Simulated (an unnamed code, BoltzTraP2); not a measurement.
# Carriers in CdBr2, part 2 of 4

Aim: where do the bands of CdBr2 have their extrema, how heavy are electrons and holes, and what Seebeck coefficient follows?

unnamed code; DFT LDA, scalar-relativistic, plane waves, PAW.

So far, gap on the ground-state mesh (eV): step 2 (a first look on a coarse mesh) 2.55; step 3 (relaxing cell and atoms, k-mesh 9×9×9, smearing width 0.02 eV) 2.62. The relaxed cell has a = 3.911, c = 18.379 Å (conventional setting).

The database entry behind the starting cell has ideal inner coordinates that were not refined, so it need not match the best structure at ambient conditions.

## (4) Tighter thresholds

The runs that follow take small differences, which need a base closer to rest than an ordinary relaxation gives.

Contents of input.yaml:

```yaml
crystal:
  lattice:
    - [1.9554235833, 1.1289643322, 6.1262869439]
    - [-1.9554235833, 1.1289643322, 6.1262869439]
    - [0.0, -2.2579286644, 6.1262869439]
  atoms:
    - { symbol: Cd, position: [1.0, 0.0, 0.0] }
    - { symbol: Br, position: [0.2493392015, 0.2493392015, 0.2493392015] }
    - { symbol: Br, position: [0.7506607985, 0.7506607985, 0.7506607985] }
kpoints:
  mp_grid: { grid: [9, 9, 9] }
hamiltonian:
  xc: lda
scf:
  occupations: { method: fixed }
output:
  forces: true
  stress: true
  eigenvalues: true
relax:
  adjacent_minimum: "off"
  f_tol: 0.001
  max_steps: 60
  cell: { stress_tol: 0.01 }
```

On the command line:

```sh
$ dft run input.yaml --threads 2 --pin off --max-ram 5120MiB --backend cpu --events-out ev --progress --plain --runs-dir out
```

Numbers of over 12 decimals in the logs are rounded to 6 here.

The log of the run:

```text
[...]
Crystal: 3 atoms, lattice volume = 81.146 Å³
Basis set: ecut = 420 eV, 1623 PW (Γ), FFT grids on a1−a3, a2−a3, a3
Bands: 21, of which v1, the nominal top of the filled ones, is band 17 counted from 1 (16 counted from 0)
Symmetry: 12 space group operations
[...]
k-points: 85 of 729
[...]
--- Relaxed structure (4 steps of the walk, 4 accepted, 1 SCFs on fresh bases) ---
[...]
cell:  # Å, volume = 81.0788 Å³
    - [1.956312, 1.129478, 6.115619]
    - [-1.956312, 1.129478, 6.115619]
    - [0, -2.258955, 6.115619]
  atoms:
    - { symbol: Cd, position: [1.000000, 1.1102230246251565e-16, 5.551115123125783e-17] }
    - { symbol: Br, position: [0.249249, 0.249249, 0.249249] }
    - { symbol: Br, position: [0.750751, 0.750751, 0.750751] }
[key lines of the parts left out:]
SCF converged after 6 iterations
Free energy (F): -13508.069387 eV
Fermi energy:    4.823879 eV
P = ⅓ Tr σ = -0.0003 GPa (-0.003 kbar)
```

Run time: 16 s. Hardware: 2 threads of Intel Xeon Platinum 8488C (Sapphire Rapids), shared host; peak memory 0.48 GiB; 32 s of CPU time.

Step by step:

```
step  energy less that of the first step (eV)  largest force component (eV/Å)  pressure (GPa)  volume (Å³)
   1                                   0.0000                          0.0015            0.01        81.15
   2                                   0.0000                          0.0023           -0.01        81.12
   3                                   0.0000                          0.0021            0.00        81.12
   4                                   0.0000                          0.0003            0.00        81.08
  5*                                   0.0000                          0.0003            0.00        81.08
```

Relaxation steps marked * repeat the geometry before them on a plane-wave basis chosen anew for their cell, so energy and pressure can jump there.

Forces are held to the 12 operations that the run works with; a distortion that breaks them can't arise in this run.

```
conventional cell, symmetrised  before   after  change
                         a (Å)   3.911   3.913  +0.0 %
                         b (Å)   3.911   3.913  +0.0 %
                         c (Å)  18.379  18.347  -0.2 %
              volume (Å³/atom)   27.05   27.03  -0.1 %
```

The relaxed structure:

```xyz
3
Lattice="1.9563 1.1295 6.1156 -1.9563 1.1295 6.1156 0.0000 -2.2590 6.1156" Properties=species:S:1:pos:R:3 pbc="T T T"
Cd    1.9563    1.1295    6.1156
Br    0.0000    0.0000    4.5729
Br    0.0000    0.0000   13.7739
```

This step gave:

| Item | Value |
| --- | --- |
| pressure | -2.99e-4 GPa |
| volume per atom | 27.03 Å³ |
| gap on the ground-state mesh | 2.613 eV |

## (5) Bands over the whole zone

Transport needs the bands over the whole zone. They are solved at fixed density on 15×15×15 points, with empty bands.

Contents of input.yaml:

```yaml
crystal:
  lattice:
    - [1.9563124622, 1.1294775267, 6.1156194854]
    - [-1.9563124622, 1.1294775267, 6.1156194854]
    - [0.0, -2.2589550534, 6.1156194854]
  atoms:
    - { symbol: Cd, position: [1.0, 0.0, 0.0] }
    - { symbol: Br, position: [0.2492492204, 0.2492492204, 0.2492492204] }
    - { symbol: Br, position: [0.7507507796, 0.7507507796, 0.7507507796] }
kpoints:
  mp_grid: { grid: [9, 9, 9] }
  band_path:
    path:
      - [[0.0, 0.0, 0.0], [0.5, 0.5, 0.5], [0.81059372, 0.18940628, 0.5]]
      - [[0.5, -0.18940628, 0.18940628], [0.5, 0.0, 0.0], [0.0, 0.0, 0.0], [0.34470314, -0.34470314, 0.0]]
      - [[0.65529686, 0.0, 0.34470314], [0.5, 0.0, 0.5], [0.0, 0.0, 0.0]]
    npoints: 8
hamiltonian:
  xc: lda
scf:
  occupations: { method: gaussian, width: 0.01 }
  n_extra_bands: 9
output:
  eigenvalues: true
  boltztrap: { nscf_kmesh: [15, 15, 15] }
checkpoint:
  read: start.run
  write: ck
  compress: false
  write_wavefunctions: false
  write_every: 100000
```

The log of the run:

```text
[...]
Crystal: 3 atoms, lattice volume = 81.079 Å³
Basis set: ecut = 420 eV, 1623 PW (Γ), FFT grids on a1−a3, a2−a3, a3
Bands: 26, of which v1, the nominal top of the filled ones, is band 17 counted from 1 (16 counted from 0)
Symmetry: 12 space group operations
[...]
k-points: 85 of 729
[...]
SCF iter   2: F=-13508.069387 eV  HF=-13508.069387 eV  |F-HF|=3.46e-10  |Δ(HF+E_count)|=   9.14e-8  Δρ=8.66e-7  dr2=3.82e-10  ethr=1.88e-12  ⟨swp⟩=6.7  Hψ=9120  notcnv=0
SCF 1 converged in 2 iterations: F = -13508.069387 eV  dr2 = 3.82e-10
[...]
NSCF: frozen V_eff on 59 k-points
[...]
SCF converged after 2 iterations
Free energy (F): -13508.069387 eV
[...]
Internal energy: -13508.069387 eV  (E = F + TS)
E sigma→0 (E₀):  -13508.069387 eV
Fermi energy:    6.130589 eV
[...]
--- Band table (eV; the first three rows and the last of 85) ---
  k-point 0: bands = [... 13 lower, 4.2673, 4.5910, 4.6057, 4.6057, 7.4372, 9.8180, 12.6140, 12.6140, ... 5 higher]
  k-point 1: bands = [... 13 lower, 4.1466, 4.1493, 4.5676, 4.6452, 8.0277, 10.3239, 11.9985, 12.8496, ... 5 higher]
  k-point 2: bands = [... 13 lower, 3.3389, 3.8466, 4.4848, 4.5227, 8.9013, 10.8626, 12.0028, 13.3544, ... 5 higher]
  k-point 84: bands = [... 13 lower, 3.8456, 3.9614, 4.4465, 4.7583, 9.1003, 10.4455, 12.5823, 13.0827, ... 5 higher]
```

The job ended after 10 s (2 threads; peak memory 0.6 GiB).

Electronic bands along the path, in eV, zero at the Fermi level of the run; v1 is the highest filled band, c1 the lowest empty one:

```
     point     v4     v3     v2     v1    c1    c2    c3
         Γ  -1.86  -1.54  -1.52  -1.52  1.31  3.69  6.48
   halfway  -1.96  -1.96  -1.43  -1.43  2.08  3.76  6.63
         T  -2.04  -2.04  -1.36  -1.36  2.82  3.78  6.79
   halfway  -2.76  -2.42  -2.11  -1.62  2.95  5.54  6.07
        H2  -3.71  -3.37  -2.00  -1.84  2.95  5.33  6.17
jump to H0  -3.71  -3.37  -2.00  -1.84  2.95  5.33  6.17
   halfway  -3.51  -3.49  -2.03  -2.02  3.12  5.88  6.48
         L  -3.24  -2.84  -2.29  -1.79  2.71  4.85  6.66
   halfway  -2.98  -2.37  -1.67  -1.66  2.88  4.75  6.12
         Γ  -1.86  -1.54  -1.52  -1.52  1.31  3.69  6.48
   halfway  -3.46  -2.46  -2.24  -1.30  3.12  5.16  5.90
        S0  -3.95  -3.35  -2.01  -1.85  2.99  5.53  6.08
jump to S2  -3.95  -3.35  -2.01  -1.85  2.99  5.53  6.08
   halfway  -3.47  -2.78  -1.84  -1.52  2.35  4.77  5.99
         F  -3.10  -2.77  -1.42  -1.34  1.87  4.03  6.08
   halfway  -2.87  -2.52  -1.48  -1.40  2.77  4.28  6.16
         Γ  -1.86  -1.54  -1.52  -1.52  1.31  3.69  6.48
```

The electronic bands as a text plot (rows in eV, shown from -5.4 to 5.2 only; labels by their first letter):

```
    5.0 |        +   ++     ++++++         ++
    4.6 |       +                 ++     ++         ++       +
    4.1 |      +                    ++  +             +++++++ +
    3.7 |++++++                       ++                       ++
    3.2 |       ++      ++++                ++++++
    2.8 |   ++++  ++++++    +++++++        +      ++      +++
    2.3 |                          +     ++         ++   +   +
    1.9 |  +                        ++                +++     +
    1.5 |++                           +++                      ++
    1.0 |
    0.6 |
    0.1 |
   -0.3 |
   -0.8 |
   -1.2 |  ******                        ******       ********
   -1.7 |**    **********    **************    ********  ********
   -2.1 | ***********************  **** *****   ****         ***
   -2.5 |        *****          ******   ** ****     *    *****
   -3.0 |   ******  * *     ****  **       * **    ** ********
   -3.4 |         ** **** *********        **  **** **
   -3.9 |           *  ****      *           *******       **
   -4.3 |    ***     ***   ******                  *     **
   -4.8 |  **   ****             **        ****     *****  ***
   -5.2 |**         *************  ********    ************   ***
         Γ    T       H|H    L         Γ         S|S   F        Γ
```

The path shows an indirect gap of 2.60 eV (valence top between Γ and S0, conduction bottom at Γ). The least direct gap is 2.83 eV.

## (6) Search between mesh points

An extremum need not lie on a mesh point. Small steps around each candidate give slope and curvature, and a Newton step moves towards the true extremum.

input.yaml, the sections that differ from step 5:

```yaml
kpoints:
  mp_grid: { grid: [9, 9, 9] }
output:
  eigenvalues: true
  eigenstates:
    kpoints:
      - [0.066666667, -0.466666667, -0.466666667]
      - [0.086237142, -0.486237142, -0.466666667]
      - [0.077965686, -0.455367648, -0.489264705]
      - [0.127845839, -0.405487494, -0.405487494]
      - [0.088494695, -0.472515469, -0.482645892]
      - [0.072515469, -0.488494695, -0.450687441]
      - [0.12376529, -0.437244874, -0.423406459]
      - [0.037244874, -0.52376529, -0.509926874]
      [... 49 more points cut here ...]
# crystal, hamiltonian, scf, checkpoint: as in step 5
```

The log of the run:

```text
[...]
Crystal: 3 atoms, lattice volume = 81.079 Å³
Basis set: ecut = 420 eV, 1623 PW (Γ), FFT grids on a1−a3, a2−a3, a3
Bands: 26, of which v1, the nominal top of the filled ones, is band 17 counted from 1 (16 counted from 0)
Symmetry: 12 space group operations
[...]
k-points: 85 of 729
[...]
SCF iter   2: F=-13508.069387 eV  HF=-13508.069387 eV  |F-HF|=3.46e-10  |Δ(HF+E_count)|=   9.14e-8  Δρ=8.66e-7  dr2=3.82e-10  ethr=1.88e-12  ⟨swp⟩=6.7  Hψ=9120  notcnv=0
SCF 1 converged in 2 iterations: F = -13508.069387 eV  dr2 = 3.82e-10
[...]
SCF converged after 2 iterations
Free energy (F): -13508.069387 eV
[...]
Internal energy: -13508.069387 eV  (E = F + TS)
E sigma→0 (E₀):  -13508.069387 eV
Fermi energy:    6.130589 eV
[...]
--- Band table (eV; the first three rows and the last of 85) ---
  k-point 0: bands = [... 13 lower, 4.2673, 4.5910, 4.6057, 4.6057, 7.4372, 9.8180, 12.6140, 12.6140, ... 5 higher]
  k-point 1: bands = [... 13 lower, 4.1466, 4.1493, 4.5676, 4.6452, 8.0277, 10.3239, 11.9985, 12.8496, ... 5 higher]
  k-point 2: bands = [... 13 lower, 3.3389, 3.8466, 4.4848, 4.5227, 8.9013, 10.8626, 12.0028, 13.3544, ... 5 higher]
  k-point 84: bands = [... 13 lower, 3.8456, 3.9614, 4.4465, 4.7583, 9.1003, 10.4455, 12.5823, 13.0827, ... 5 higher]
```

It took 3.6 s on 2 threads; peak memory 0.46 GiB; 6.8 s of CPU time.

## (7) Search between mesh points

input.yaml, the sections that differ from step 6:

```yaml
output:
  eigenvalues: true
  eigenstates:
    kpoints:
      - [-0.000837734, -0.500474161, -0.500474161]
      - [0.005685758, -0.506997652, -0.500474161]
      - [0.002928606, -0.496707821, -0.50800684]
      - [0.019555324, -0.480081103, -0.480081103]
      - [0.006438276, -0.502423761, -0.505800569]
      - [0.001111867, -0.50775017, -0.495147752]
      - [0.018195141, -0.490666896, -0.486054091]
      - [-0.010644998, -0.519507035, -0.51489423]
      [... 49 more points cut here ...]
# crystal, kpoints, hamiltonian, scf, checkpoint: as in step 6
```

The log of the run:

```text
[...]
Crystal: 3 atoms, lattice volume = 81.079 Å³
Basis set: ecut = 420 eV, 1623 PW (Γ), FFT grids on a1−a3, a2−a3, a3
Bands: 26, of which v1, the nominal top of the filled ones, is band 17 counted from 1 (16 counted from 0)
Symmetry: 12 space group operations
[...]
k-points: 85 of 729
[...]
--- Band table (eV; the first three rows and the last of 85) ---
  k-point 0: bands = [... 13 lower, 4.2673, 4.5910, 4.6057, 4.6057, 7.4372, 9.8180, 12.6140, 12.6140, ... 5 higher]
  k-point 1: bands = [... 13 lower, 4.1466, 4.1493, 4.5676, 4.6452, 8.0277, 10.3239, 11.9985, 12.8496, ... 5 higher]
  k-point 2: bands = [... 13 lower, 3.3389, 3.8466, 4.4848, 4.5227, 8.9013, 10.8626, 12.0028, 13.3544, ... 5 higher]
  k-point 84: bands = [... 13 lower, 3.8456, 3.9614, 4.4465, 4.7583, 9.1003, 10.4455, 12.5823, 13.0827, ... 5 higher]
[key lines of the parts left out:]
SCF converged after 2 iterations
Free energy (F): -13508.069387 eV
Fermi energy:    6.130589 eV
```

Wall time 3.8 s (2 threads); peak memory 0.47 GiB; 7.3 s of CPU time.

## (8) Effective masses

The curvature is taken from levels at small steps around each extremum, in 13 directions and at two step lengths.

input.yaml, the sections that differ from step 7:

```yaml
output:
  eigenvalues: true
  eigenstates:
    kpoints:
      - [0.0, 0.0, 0.0]
      - [0.002490854, -0.002490854, 0.0]
      - [0.001438095, 0.001438095, -0.002876191]
      - [0.007786649, 0.007786649, 0.007786649]
      - [0.002778187, -0.000744413, -0.002033774]
      - [0.000744413, -0.002778187, 0.002033774]
      - [0.007267292, 0.003744692, 0.005505992]
      - [-0.003744692, -0.007267292, -0.005505992]
      [... 204 more points cut here ...]
# crystal, kpoints, hamiltonian, scf, checkpoint: as in step 7
```

The log of the run:

```text
[...]
Crystal: 3 atoms, lattice volume = 81.079 Å³
Basis set: ecut = 420 eV, 1623 PW (Γ), FFT grids on a1−a3, a2−a3, a3
Bands: 26, of which v1, the nominal top of the filled ones, is band 17 counted from 1 (16 counted from 0)
Symmetry: 12 space group operations
[...]
k-points: 85 of 729
[...]
SCF iter   2: F=-13508.069387 eV  HF=-13508.069387 eV  |F-HF|=3.46e-10  |Δ(HF+E_count)|=   9.14e-8  Δρ=8.66e-7  dr2=3.82e-10  ethr=1.88e-12  ⟨swp⟩=6.7  Hψ=9120  notcnv=0
SCF 1 converged in 2 iterations: F = -13508.069387 eV  dr2 = 3.82e-10
[...]
SCF converged after 2 iterations
Free energy (F): -13508.069387 eV
[...]
Internal energy: -13508.069387 eV  (E = F + TS)
E sigma→0 (E₀):  -13508.069387 eV
Fermi energy:    6.130589 eV
[...]
--- Band table (eV; the first three rows and the last of 85) ---
  k-point 0: bands = [... 13 lower, 4.2673, 4.5910, 4.6057, 4.6057, 7.4372, 9.8180, 12.6140, 12.6140, ... 5 higher]
  k-point 1: bands = [... 13 lower, 4.1466, 4.1493, 4.5676, 4.6452, 8.0277, 10.3239, 11.9985, 12.8496, ... 5 higher]
  k-point 2: bands = [... 13 lower, 3.3389, 3.8466, 4.4848, 4.5227, 8.9013, 10.8626, 12.0028, 13.3544, ... 5 higher]
  k-point 84: bands = [... 13 lower, 3.8456, 3.9614, 4.4465, 4.7583, 9.1003, 10.4455, 12.5823, 13.0827, ... 5 higher]
```

It took 7.3 s on 2 threads; peak memory 0.52 GiB; 14 s of CPU time.

Numbers from this step:

| Item | Value |
| --- | --- |
| gap | 2.604 eV |
| least direct gap at the extrema | 2.832 eV |

Principal masses from central differences at 0.008 and 0.03 1/Å; none where several bands meet, where no mass tensor could be fitted or where the gap at the point is too small for a parabola. Band extrema:

```
      band              point       k1      k2      k3  valleys in the zone  degeneracy  E - E_VBM (eV)  direct gap there (eV)  m1 (m_e)  m2 (m_e)  m3 (m_e)  DOS mass of one valley (m_e)  conductivity mass (m_e)  non-parabolicity (1/eV)
conduction                  Γ        0       0       0                    1           1           2.604                  2.832     0.227     0.228     0.229                         0.228                    0.228                        -
conduction                  F        0     0.5     0.5                    3           1           3.163                  3.203      0.39     0.438     0.736                         0.501                    0.483                        -
   valence         Γ-S_0 0.51  2.00e-4  0.1752  -0.175                    6           1               0                  4.427     0.437      1.99      9.98                          2.05                     1.04                        -
   valence  (-0.01,0.44,0.44)  -0.0133  0.4442  0.4442                    6           1         -0.0393                  3.266      0.36      2.27        57                           3.6                    0.928                        -
```

Cartesian directions of the cell. Directional masses, by row:

```
      band              point  branch from the edge  offset from the edge (eV)  m along 100 (m_e)  m along 010 (m_e)  m along 001 (m_e)  m along 110 (m_e)  m along 101 (m_e)  m along 011 (m_e)  m along 111 (m_e)
conduction                  Γ                     1                          0              0.228              0.227              0.229              0.227              0.229              0.229              0.228
conduction                  F                     1                          0              0.522              0.426              0.515              0.569              0.648               0.52              0.708
   valence         Γ-S_0 0.51                     1                          0               1.26               1.67               0.67               1.15               4.25               1.91               8.45
   valence  (-0.01,0.44,0.44)                     1                          0               1.72                  2               0.46               1.62              0.422              0.526              0.459
   valence  (-0.01,0.44,0.44)                     2                      0.089               1.49               0.47               1.32               7.05               1.48              0.697               3.36
```

The refined gap is 2.604 eV, 9 meV under the value on the ground-state mesh, which misses an extremum.

[end of part 2 of 4]

[Launcher and loader lines and one remark on files are left out of these logs.]

[Logs are printed without paths, hosts, clocks, repeated set-up lines and the standing remarks that a program may print on its own settings, such as how far it seeks lower states.]

[Hosts, paths, dates, database ids (printed as entryN), source tags and the programs' standing remarks are cut or masked in the printed files.]
